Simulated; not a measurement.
## Preparing BP (F-43m) as a host crystal

Aim: the runs on the perfect crystal BP (F-43m) that a defect calculation needs first.

Method: plane-wave PAW DFT, r2SCAN; relaxation of the host's cell and atoms, in the first sound run; inputs show where later runs differ.

Most raw output is cut from this account.

### 1. The structure

It takes space group F-43m (No. 216, cubic). Conventional cell: a = 4.532 Å, b = 4.532 Å, c = 4.532 Å, α = 90.00°, β = 90.00°, γ = 90.00°. B has 4 P at 1.96 Å nearest. Nearest to P lie 4 B at 1.96 Å. Farther neighbours are not listed.

### 2. Host cell relaxation

Lattice and positions are set free, within the symmetry that the program keeps.

cell/input.yaml

```yaml
crystal:
  lattice:
    - [0.0, 2.2660724, 2.2660724]
    - [2.2660724, 0.0, 2.2660724]
    - [2.2660724, 2.2660724, 0.0]
  atoms:
    - { symbol: B, position: [0.0, 0.0, 0.0] }
    - { symbol: P, position: [0.75, 0.75, 0.75] }
basis:
  ecutwfc: 500
  xc_grid: 2
hamiltonian:
  xc: r2scan
kpoints:
  mp_grid: { grid: [11, 11, 11] }
scf:
  occupations: { method: fixed }
  max_iter: 100
relax:
  f_tol: 0.005
  max_steps: 60
  cell: {}
output:
  forces: true
  stress: true
checkpoint:
  write: "../cell.run"
  compress: false
  write_wavefunctions: false
  write_every: 100000
```

The run is started by

```sh
$ dft run input.yaml --threads 4 --pin off --max-ram 7536MiB --backend cpu --events-out ev --progress --plain --runs-dir out
```

Run time: 2.5 s. Hardware: 4 threads of Arm Neoverse V1, shared host; peak memory 0.27 GiB; 7.4 s of CPU time.

Little changed from the start: no atom moved by 0.005 Å and no cell edge by 0.1 %.

Numbers from this step:

```
pressure : -4.95e-4 GPa
```

### 3. Dielectric tensors of the host

The response to a uniform electric field gives the electronic dielectric tensor.

This step: plane-wave PAW DFPT, PBEsol; dielectric tensors, Born charges and zone-centre modes of the host.

eps/input.yaml

```yaml
crystal:
  lattice:
    - [0.0, 2.2682675681, 2.2682675681]
    - [2.2682675681, 0.0, 2.2682675681]
    - [2.2682675681, 2.2682675681, 0.0]
  atoms:
    - { symbol: B, position: [0.0, 0.0, 0.0] }
    - { symbol: P, position: [0.75, 0.75, 0.75] }
basis:
  ecutwfc: 420
hamiltonian:
  xc: pbesol
kpoints:
  mp_grid: { grid: [9, 9, 9] }
scf:
  occupations: { method: fixed }
  max_iter: 100
phonons:
  method: dfpt
  dielectric: true
  rigid_motions: translations
```

It took 6.5 s on 4 threads; peak memory 0.38 GiB; 24 s of CPU time.

Electronic dielectric tensor:

```
9.31 0.00 0.00
0.00 9.31 0.00
0.00 0.00 9.31
```

Static dielectric tensor:

```
9.42 0.00 0.00
0.00 9.42 0.00
0.00 0.00 9.42
```

The electronic dielectric tensor is isotropic, 9.31. The static dielectric tensor is isotropic, 9.42.

### 4. Primitive cell on a dense mesh

A dense mesh gives the host's converged energy, against which the supercell's sampling is tested.

This step: plane-wave PAW DFT, r2SCAN; single point of the host's primitive cell on a dense mesh.

dense/input.yaml

```yaml
crystal:
  lattice:
    - [0.0, 2.2682675681, 2.2682675681]
    - [2.2682675681, 0.0, 2.2682675681]
    - [2.2682675681, 2.2682675681, 0.0]
  atoms:
    - { symbol: B, position: [0.0, 0.0, 0.0] }
    - { symbol: P, position: [0.75, 0.75, 0.75] }
basis:
  ecutwfc: 500
  xc_grid: 2
hamiltonian:
  xc: r2scan
kpoints:
  mp_grid: { grid: [11, 11, 11] }
scf:
  occupations: { method: fermi_dirac, width: 0.01 }
  max_iter: 80
```

Wall time 0.66 s (4 threads); peak memory 0.25 GiB.

### 5. Self-consistent run

This step: plane-wave PAW DFT, r2SCAN; single point of the defect-free supercell, a test of its k-points.

System of this step: BP (F-43m). The cell holds 54 atoms: 27 B and 27 P. Cell: a = 9.623 Å, b = 9.623 Å, c = 9.623 Å, α = 60.0°, β = 60.0°, γ = 60.0°.

pristine.sampling/input.yaml

```yaml
crystal:
  lattice:
    - [0.0, 6.8048027042, 6.8048027042]
    - [6.8048027042, 0.0, 6.8048027042]
    - [6.8048027042, 6.8048027042, 0.0]
  atoms:
    - { symbol: B, position: [0.0, 0.0, 0.0] }
    - { symbol: P, position: [0.25, 0.25, 0.25] }
    - { symbol: B, position: [0.0, 0.0, 0.3333333333] }
    - { symbol: P, position: [0.25, 0.25, 0.5833333333] }
    - { symbol: B, position: [0.0, 0.0, 0.6666666667] }
    - { symbol: P, position: [0.25, 0.25, 0.9166666667] }
    - { symbol: B, position: [0.0, 0.3333333333, 0.0] }
    - { symbol: P, position: [0.25, 0.5833333333, 0.25] }
[... 42 atom lines left out ...]
    - { symbol: B, position: [0.6666666667, 0.6666666667, 0.3333333333] }
    - { symbol: P, position: [0.9166666667, 0.9166666667, 0.5833333333] }
    - { symbol: B, position: [0.6666666667, 0.6666666667, 0.6666666667] }
    - { symbol: P, position: [0.9166666667, 0.9166666667, 0.9166666667] }
basis:
  ecutwfc: 500
  xc_grid: 2
hamiltonian:
  xc: r2scan
kpoints:
  mp_grid: { grid: [1, 1, 1], shift: [0.25, 0.25, 0.25] }
scf:
  occupations: { method: fermi_dirac, width: 0.01 }
  max_iter: 80
```

The job ended after 5.2 s (4 threads; peak memory 1.1 GiB).

Numbers from this step:

- energy over dense mesh: 0.1519 eV/atom

### 6. Summary of results

```yaml
primitive_cell_vectors_lengths: 3.208, 3.208, 3.208 Å
electronic_dielectric_constant: 9.31
static_dielectric_constant: 9.42
gap_on_the_k_mesh_of_the_response_run_pbesol: 1.15 eV
energy_an_atom_at_one_point_at_less_that_on_the_dense_mesh: 0.152 eV
```

**Reading.** The k-mesh can miss the band edges, so this gap is an upper bound at this level. All at zero temperature.

[Logs are printed without paths, hosts, clocks, repeated set-up lines and the standing remarks that a program may print on its own settings, such as how far it seeks lower states.]

[Hosts, paths, dates, database ids (printed as entryN), source tags and the programs' standing remarks are cut or masked in the printed files.]

[Runs of the host that timed out are not shown.]

[For some hosts the program warned that the k-mesh of the response run may be too coarse for force constants and the static dielectric constant; such warnings are not always shown.]

[The program warned that the k-mesh of a response run behind this text may be too coarse: force constants, and the static dielectric constant and all else formed from them, are not shown converged.]
